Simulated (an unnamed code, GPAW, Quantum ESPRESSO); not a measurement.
# Bands by layer and vacuum level of monolayer T-SnSe2, part 3 of 3

Wanted: the bands by layer, the work function or ionisation potential, and valence spectra of monolayer T-SnSe2. Spin–orbit coupling is left out of the bands unless a step names it.

unnamed code, Quantum ESPRESSO 7.5 and GPAW 26.7.0; DFT, PBE, plane-wave PAW, default files, scalar-relativistic (the session's first sound run).

So far. Step 4 (Bands by layer): The largest force component on a free atom is 0.085 eV/Å. The relaxation held a dispersion term that this run leaves out, so the two needn't agree; the term doesn't enter the levels.

### 10. GPAW with atomic orbitals

This step: DFT, PBE, PAW datasets of GPAW, numerical atomic orbitals (LCAO), scalar-relativistic (GPAW 26.7.0).

An atomic-orbital basis pays off in large cells; this run shows what it costs in accuracy.

run.py

```python
import json
import numpy as np
from ase import Atoms
from ase.parallel import paropen
from gpaw import GPAW, PW, FermiDirac, Mixer, MixerDif, setup_paths

atoms = Atoms(['Se', 'Sn', 'Se'],
              cell=[[3.828682, 0.0, -0.0], [-1.914341, 3.315736, 0.0], [-0.0, 0.0, 18.055728]],
              scaled_positions=[[0.333333, 0.666667, 0.588549], [0.0, -0.0, 0.5], [0.666667, 0.333333, 0.411451]],
              pbc=(True, True, True))
params = dict(mode='lcao',
              xc='PBE',
              kpts={'size': (12, 12, 1), 'gamma': True},
              occupations=FermiDirac(0.02),
              nbands=-8,
              maxiter=200,
              txt='gs.txt',
              basis='dzp',
              h=0.2,
              mixer=Mixer(0.05, 8, 80))
atoms.calc = calc = GPAW(**params)
atoms.get_potential_energy()
ef = calc.get_fermi_level()
nk, ns = len(calc.get_ibz_k_points()), calc.get_number_of_spins()
out = dict(free=atoms.get_potential_energy(force_consistent=True), ef=ef, nel=calc.get_number_of_electrons(), cell=atoms.cell[:], frac=atoms.get_scaled_positions(wrap=False),
           eig=[[calc.get_eigenvalues(k, s) for k in range(nk)] for s in range(ns)], forces=atoms.get_forces(apply_constraint=False))
out['v'] = calc.get_electrostatic_potential().mean(axis=(0, 1))
out['site_potential'] = calc.get_atomic_electrostatic_potentials()
dos = calc.dos(shift_fermi_level=False)
e = ef + np.arange(-30, 12, 0.05)
out['e'], out['dos'] = e - ef, dos.raw_dos(e, width=0.12)
kpts = [[0.333333, 0.333333, 0.0], [0.316667, 0.316667, 0.0], [0.3, 0.3, 0.0], [0.283333, 0.283333, 0.0], ..., [0.35, 0.3, 0.0]]  # list cut here
bands = calc.fixed_density(kpts=kpts, symmetry='off', txt='bands.txt')
out['band_e'] = [[bands.get_eigenvalues(k, s) for k in range(len(kpts))] for s in range(ns)]
bands.write('bands.gpw', mode='all')
with paropen('out.json', 'w') as f:
    json.dump(out, f, default=lambda a: a.tolist())
```

Started as:

```sh
$ OMP_NUM_THREADS=1 mpirun -n 8 gpaw python run.py > run.log
```

Numbers from this step:

```yaml
free_energy: -11.04 eV
fermi_energy: -1.717 eV
gap_on_the_k_mesh: 0.8264 eV
ionisation_potential_upper_face: 5.818 eV
upper_vacuum_level_less_the_lowest_empty_level_kohn_sham_affinity: 4.992 eV
ionisation_potential_lower_face: 5.818 eV
```

A(k,E), total over k along the path and E. Zero: valence-band maximum.

Ten even steps from '_' (0.02 eV⁻¹) to '@' (4.27 eV⁻¹), each cell a mean:
```
____________..--++++==******==::__::--------::::--::________
__________________::--______::----::________....____________
______________________------..______________________________
____________________________________________________________
________..::--------::______::----..________________________
--------::..________..------..____::--..____________::------
______________________________________::--::____..--..______
__________________________________________..::--::__________
__________________..::==++==------::::..____________________
__..----------++##**++%%@@@@++::....::--============::....__
**++--::::--====--==%%**--++%%@@##==--::::::::::::--++++****
______....----....++::______..::==++--..____________________
______..--..__..**..__________..::..--++++++++++==..________
____--::__..--**________________..::____..::::::--++==--____
==--::----==--____________________..::______________::--====
##**++==--::__________________________--::____________::**##
________________________________________..------------::____
____________________________________________________________
__________________..::::::::::..____________________________
____________::----::..........::::----______________________
______..::--__________________________----..________________
------::__________________________________::----------------
```
Columns: k along the path (Å⁻¹) from 0 to 2.59; rows upwards: E (eV) from -7.27 to 4.78.

Peaks of A(k,E) at the labelled points: for each region the eleven nearest the zero at most, each over 6 % of that point's highest, and the highest may be left out; weight and spread sum the levels within three half widths or 0.3 eV, so near peaks share levels. Peaks of the spectral function, the first 40 of 57 rows:

```tsv
point	weight on	E (eV)	A (1/eV)	weight near the peak	rms spread of levels (eV)
K	total	-7.15	3.963	1	0
K	total	-3.67	8.045	2	0
K	total	-3.31	4.342	1	0
K	total	-0.85	7.966	2	0
K	total	1.83	3.945	1	0
K	top	-7.15	0.487	0.123	0
K	top	-3.67	2.102	0.519	0
K	top	-3.31	1.429	0.335	0
K	top	-0.85	2.794	0.702	0
K	top	1.83	1.293	0.328	0
K	middle	-7.15	1.884	0.476	0
K	middle	-3.67	2.191	0.554	0
K	middle	-3.31	0.391	0.073	0
K	middle	-0.85	0.893	0.224	0
K	middle	1.83	1.003	0.254	0
Γ	total	-5.63	3.939	1	0
Γ	total	-1.07	4.153	1	0
Γ	total	-0.41	8.465	2	0.001
Γ	total	-0.09	8.446	2	0.001
Γ	total	1.71	4.025	1	0
Γ	total	3.33	4.022	1	0
Γ	total	4.71	7.897	2	0.001
Γ	top	-5.63	0.985	0.25	0
Γ	top	-1.07	1.332	0.32	0
Γ	top	-0.41	2.779	0.652	0.001
Γ	top	-0.09	3.076	0.733	0.001
Γ	top	1.71	0.856	0.212	0
Γ	top	3.33	0.976	0.243	0
Γ	top	4.71	1.237	0.313	0.001
Γ	middle	-5.63	1.509	0.383	0
Γ	middle	-1.07	0.509	0.122	0
Γ	middle	-0.41	1.199	0.291	0.001
Γ	middle	-0.09	0.683	0.153	0.001
Γ	middle	1.71	1.071	0.267	0
Γ	middle	3.33	0.658	0.161	0
Γ	middle	4.71	3.906	0.991	0.001
M	total	-7.03	3.928	1	0
M	total	-4.43	3.996	1	0
M	total	-2.29	5.815	2	0.049
M	total	-2.25	5.817	2	0.049
```

From the valence-band maximum. Planar mean, electrostatic potential against z:

```tsv
z (Å)	planar mean, electrostatic potential (eV)
0	5.82
1	5.82
2	5.82
3	5.82
4	5.82
5	5.81
6	5.37
7	-4.41
8	-4.61
9	-14.3
10	-4.09
11	-5.86
12	5.26
13	5.81
14	5.82
15	5.82
16	5.82
17	5.82
```

The DOS has structure finer than the step of the table below, so its rows give means over 1 eV, whole bins alone (the curve runs from -22.6 to 7.93 eV). Peaks (eV: height): -21.2: 43.5, -11.6: 5.69, -0.8: 5.61.

DOS against E, zero at the valence-band maximum; means over each step:

E (eV), DOS (states/eV/cell) and a bar:
```
      -22        0.0 
      -21       10.0 ##############################
      -20        0.0 
      -19        0.0 
      -18        0.0 
      -17        0.0 
      -16        0.0 
      -15        0.0 
      -14        0.0 
      -13        0.8 ###
      -12        2.8 #########
      -11        0.3 #
      -10        0.0 
       -9        0.0 
       -8        0.0 
       -7        1.1 ###
       -6        0.9 ###
       -5        0.0 
       -4        1.4 ####
       -3        1.6 #####
       -2        2.1 ######
       -1        3.3 ##########
        0        1.5 #####
        1        0.5 ##
        2        1.5 ####
        3        0.0 
        4        0.6 ##
        5        2.3 #######
        6        2.9 #########
        7        0.2 #
```

Levels are drawn here with a half width of 0.08 eV, so heights of A(k,E) don't compare between steps with other widths.

### 11. One cell, several programs

Each program ran the same cell and functional with its own potentials and basis. Levels are from each run's zero of energy. The LCAO run uses a double-zeta polarised basis, which isn't converged: its levels can miss those of plane waves by tenths of an eV or more, filled ones included.

```tsv
quantity	unnamed code	QE	GPAW	GPAW LCAO
ionisation potential, upper face (eV)	5.98	5.98	5.99	5.82
level at K (eV)	-3.62	-3.63	-3.62	-3.68
level at K (eV)	-3.25	-3.26	-3.26	-3.31
level at K (eV)	-0.86	-0.86	-0.86	-0.85
level at K (eV)	1.80	1.80	1.81	1.84
level at Γ (eV)	-1.16	-1.15	-1.15	-1.07
level at Γ (eV)	-0.45	-0.45	-0.45	-0.42
level at Γ (eV)	-0.06	-0.07	-0.06	-0.09
level at Γ (eV)	1.60	1.59	1.61	1.71
level at M (eV)	-2.18	-2.19	-2.19	-2.22
level at M (eV)	-0.74	-0.74	-0.73	-0.73
level at M (eV)	-0.34	-0.34	-0.33	-0.36
level at M (eV)	0.79	0.78	0.79	0.83
```

### 12. Summary of results

```yaml
ionisation_potential: 5.98 eV
electron_affinity_kohn_sham: 5.20 eV
```

The valence top of monolayer T-SnSe2 lies 5.98 eV below the vacuum and the lowest empty level 5.20 eV. The gap on the path is indirect, from a point between Γ and M to M. At 21.2 eV the valence spectrum has its highest listed peaks within 10.2 eV at 0.6 eV (Se 4p) and 2.3 eV (Se 4p). At 1486.7 eV the valence spectrum has its highest listed peaks within 13 eV at 0.7 eV (Se 4p), 2.3 eV (Se 4p), 6.7 eV (mixed, Sn 5s leading) and 11.8 eV (Se 4s), and the deeper Sn 4d line at 21.1 eV is higher still (without the spin–orbit splitting that a measurement shows). The shell named is the one with most of the intensity, cross sections included, not always the one with most states there. In the main run, from 1486.7 eV towards hard X-rays the Se 4s share grows by 22 points, as its cross section falls more slowly with photon energy than those of the shells it gains on. The plane-wave programs agree on the ionisation potential, upper face to 0.01 eV. Over the 12 levels in this table, those of QE differ from the unnamed code's by 0.004 eV on average and 0.011 eV at most, matching each to the nearest level within 0.3 eV. Over the 12 levels in this table, those of GPAW differ from the unnamed code's by 0.004 eV on average and 0.009 eV at most, matching each to the nearest level within 0.3 eV. Over the 12 levels in this table, those of GPAW LCAO differ from the unnamed code's by 0.043 eV on average and 0.108 eV at most, matching each to the nearest level within 0.3 eV. Semilocal functionals put filled localised shells such as Sn 4d too near the top of the filled states. Spin–orbit coupling is left out, which matters for the heavy atoms here. The affinity uses the Kohn–Sham gap, which is too small, so the true affinity is lower and the true ionisation potential usually higher.

[Logs are printed without paths, hosts, clocks, repeated set-up lines and the standing remarks that a program may print on its own settings, such as how far it seeks lower states.]

[Hosts, paths, dates, database ids (printed as entryN), source tags and the programs' standing remarks are cut or masked in the printed files.]

[Maps of the electrostatic potential energy from the unnamed code leave out the sawtooth potential of an applied field or a dipole correction, so their vacuum need not be flat; work functions include it.]
